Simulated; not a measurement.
# TaC (Fm-3m): phonons at finite temperature, part 2 of 2

Wanted: self-consistent phonon frequencies, thermal pressure and a stability verdict for TaC.

DFT PBEsol, scalar-relativistic, plane waves, PAW; PAW set soft_1.

So far. Step 2 (Probe on a coarse mesh): The start is under -1.4 GPa at this level and looks like a metal on this mesh. The relaxed cell has a = 4.440 Å (conventional setting).

The database entry behind the starting cell differs from later determinations by our own check (0.1 to 0.3 % short, probably kX units), so it need not match the best structure at ambient conditions.

### Step 4. Tight relaxation

The relaxation is repeated with tighter thresholds on force and stress, since phonons are sensitive to what is left; a change of mesh or smearing in the input moves the cell too.

The input, input.yaml:

```yaml
crystal:
  lattice:
    - [0.0, 2.219830911, 2.219830911]
    - [2.219830911, 0.0, 2.219830911]
    - [2.219830911, 2.219830911, 0.0]
  atoms:
    - { symbol: Ta, position: [0.0, 0.0, 0.0] }
    - { symbol: C, position: [0.5, 0.5, 0.5] }
kpoints:
  mp_grid: { grid: [18, 18, 18] }
hamiltonian:
  xc: pbesol
  pseudopotentials: { kind: paw, paw: { folder: soft_1 }, xc_functional: pbe }
scf:
  occupations: { method: methfessel_paxton, width: 0.2 }
  lower_state_search: "off"
output:
  forces: true
  stress: true
  eigenvalues: true
relax:
  adjacent_minimum: "off"
  f_tol: 0.001
  max_steps: 60
  cell: { stress_tol: 0.01 }
```

The run is started by

```console
> dft run input.yaml --threads 8 --pin off --max-ram 16384MiB --backend cpu --events-out ev --progress --plain --runs-dir out
```

Numbers of over 12 decimals in the logs are rounded to 6 here.

Output:

```text
[...]
Crystal: 2 atoms, lattice volume = 21.877 Å³
Basis set: ecut = 420 eV, 411 PW (Γ), exchange–correlation on 48×48×48 points (8 copies of the dense FFT grid, shifted against one another)
Bands: 13, of which v1, the nominal top of the filled ones, is band 9 counted from 1 (8 counted from 0)
Symmetry: 48 space group operations
[...]
k-points: 195 of 5832
[...]
SCF iter   1: F=—  HF=-10056.306338 eV  |F-HF|=—  |Δ(HF+E_count)|=         —  Δρ=1.03e-1  dr2=3.29e0  ethr=3.10e-3  ⟨swp⟩=5.0  Hψ=12430  notcnv=0
[...]
SCF iter   7: F=-10055.456010 eV  HF=-10055.456010 eV  |F-HF|=8.02e-9  |Δ(HF+E_count)|=   1.46e-7  S|Δr|=    0.00e0  Δρ=7.87e-6  dr2=1.05e-8  ethr=5.88e-10  ⟨swp⟩=4.2  Hψ=8785  notcnv=0
SCF 1 converged in 7 iterations: F = -10055.456010 eV  dr2 = 1.05e-8
[...]
relax step   1: F+E_penalty+E_count = -10055.45601007 eV  Δ(F+E_penalty+E_count) = +0.000e0 eV  max|allowed force component| = 4.437e-30 eV/Å  Δτ_max = 0.0000 Å  P = +0.072 GPa  Ω = 21.877 Å³  (7 SCF iters, dr2 threshold 1.00e-7 eV, accepted)
Crystal: 2 atoms, lattice volume = 21.884 Å³
[...]
SCF iter   3: F=-10055.456002 eV  HF=-10055.456002 eV  |F-HF|=4.98e-10  |Δ(HF+E_count)|=   3.01e-8  S|Δr|=    0.00e0  Δρ=2.57e-6  dr2=1.08e-9  ethr=7.67e-11  ⟨swp⟩=3.1  Hψ=9053  notcnv=0
SCF 2 converged in 3 iterations: F = -10055.456002 eV  dr2 = 1.08e-9
relax step   2: F+E_penalty+E_count = -10055.45600239 eV  Δ(F+E_penalty+E_count) = +7.678e-6 eV  max|allowed force component| = 1.131e-29 eV/Å  Δτ_max = 0.0000 Å  P = -0.040 GPa  Ω = 21.884 Å³  energy of the carried Pulay correction = -8.409e-6 eV  (3 SCF iters, dr2 threshold 1.30e-8 eV, accepted)
Crystal: 2 atoms, lattice volume = 21.882 Å³
[...]
SCF iter   3: F=-10055.456006 eV  HF=-10055.456006 eV  |F-HF|=5.46e-11  |Δ(HF+E_count)|=   3.63e-9  S|Δr|=    0.00e0  Δρ=7.10e-7  dr2=9.83e-11  ethr=2.37e-11  ⟨swp⟩=4.0  Hψ=7573  notcnv=0
SCF 3 converged in 3 iterations: F = -10055.456006 eV  dr2 = 9.83e-11
relax step   3: F+E_penalty+E_count = -10055.45600572 eV  Δ(F+E_penalty+E_count) = -3.327e-6 eV  max|allowed force component| = 2.892e-30 eV/Å  Δτ_max = 0.0000 Å  P = +0.000 GPa  Ω = 21.882 Å³  energy of the carried Pulay correction = -5.402e-6 eV  (3 SCF iters, dr2 threshold 4.04e-9 eV, accepted)
[...]
SCF iter   1: F=—  HF=-10055.456007 eV  |F-HF|=—  |Δ(HF+E_count)|=         —  Δρ=6.99e-7  dr2=8.09e-11  ethr=3.13e-8  ⟨swp⟩=2.8  Hψ=19414  notcnv=0
eigensolver tolerance schedule: the retry pair's looser diagonalisation over-reported the residual by 65778.10 of it (diagonalisation noise at 1.98 of the residual, at the tolerance the schedule requests for it); recorded, not acted on — ethr = c·dr2/N_el stays at c = 1.0e-1
SCF iter   2: F=—  HF=-10055.456006 eV  |F-HF|=—  |Δ(HF+E_count)|=   9.07e-7  S|Δr|=    0.00e0  Δρ=3.89e-7  dr2=3.12e-11  ethr=4.76e-13 (applied; sched 1.00e-12)  ⟨swp⟩=3.1  Hψ=5597  notcnv=0
[...]
SCF iter   4: F=-10055.456006 eV  HF=-10055.456006 eV  |F-HF|=1.82e-12  |Δ(HF+E_count)|=  1.82e-12  S|Δr|=    0.00e0  Δρ=4.18e-8  dr2=1.99e-13  ethr=1.00e-12  ⟨swp⟩=4.1  Hψ=7956  notcnv=0
SCF 4 converged in 4 iterations: F = -10055.456006 eV  dr2 = 1.99e-13
relax step   4: F+E_penalty+E_count = -10055.45600572 eV  Δ(F+E_penalty+E_count) = -3.456e-11 eV  max|allowed force component| = 3.517e-30 eV/Å  Δτ_max = 0.0000 Å  P = +0.000 GPa  Ω = 21.882 Å³  stress off target by 4.72e-4 GPa  SCF on the basis re-selected at this cell (its energy is not comparable with the rows above)  (4 SCF iters)
basis re-selected at this cell: Δ(F+E_penalty+E_count) = -3.456e-11 eV, ΔP = +0.000 GPa vs the last step (what re-selecting the basis moved, of the pressure what is left beyond the Pulay correction that the steps carried, after the strain that the cell walked since its last selection, with what the two solves' SCF thresholds leave and, on support functions, any second-order correction that the steps lacked; it is no  [...]
SCF converged after 4 iterations
Stability not checked: this state was not tested for a lower state beside it, because cold or Methfessel-Paxton smearing, or corrected tetrahedra, fill the levels in a way that the test cannot read (fill_not_monotonic; see scf.lower_state_search)
Free energy (F): -10055.456006 eV
[...]
Internal energy: -10055.452415 eV  (E = F + TS)
E sigma→0 (E₀):  -10055.455108 eV
Entropy (-TS):   -0.003591 eV (-1.795 meV/atom)
Fermi energy:    19.961264 eV
[...]
--- Stress (GPa, compression-positive) ---
        0.000472      -0.000000      -0.000000
       -0.000000       0.000472      -0.000000
       -0.000000      -0.000000       0.000472
  P = ⅓ Tr σ = 0.0005 GPa (0.005 kbar)
--- Band table (eV; the first three rows and the last of 195) ---
  k-point 0: bands = [... 5 lower, 18.6121, 18.6121, 18.6121, 19.5057, 19.5057, 19.5057, 20.6466, 20.6466]
  k-point 1: bands = [... 5 lower, 18.1158, 18.4331, 18.4331, 19.1484, 19.1484, 19.8134, 21.3588, 21.3588]
  k-point 2: bands = [... 5 lower, 17.2243, 17.7023, 17.7023, 19.2180, 19.2180, 20.2002, 22.5413, 22.5413]
  k-point 194: bands = [... 5 lower, 14.7309, 14.9479, 14.9947, 21.0867, 22.1292, 24.1749, 24.9750, 26.5531]
--- Relaxed structure (3 steps of the walk, 3 accepted, 1 SCFs on fresh bases) ---
[...]
cell:  # Å, volume = 21.8817 Å³
    - [0, 2.219986, 2.219986]
    - [2.219986, 0, 2.219986]
    - [2.219986, 2.219986, 0]
  atoms:
    - { symbol: Ta, position: [0, 0, 0] }
    - { symbol: C, position: [0.5, 0.5, 0.5] }
```

Wall time 1.9 s (8 threads of Arm Neoverse V2, shared host); peak memory 0.38 GiB.

Little changed from the start: no atom moved by 0.005 Å and no cell edge by 0.1 %.

Numbers from this step:

```
pressure : 4.72e-4 GPa
```

The residual pressure is 4.7e-4 GPa, small enough for phonons.

### Step 5. What came out

```yaml
phonons_at_temperature: not obtained
```

**Reading.** The sampling at temperature was not started, because a trial frame showed that it would not fit the time allowed; the session ends with the prepared cell.

[Logs are printed without paths, hosts, clocks, repeated set-up lines and the standing remarks that a program may print on its own settings, such as how far it seeks lower states.]

[Hosts, paths, dates, database ids (printed as entryN), source tags and the programs' standing remarks are cut or masked in the printed files.]

[A step with changed settings may run another functional than the one named; its input shows which.]
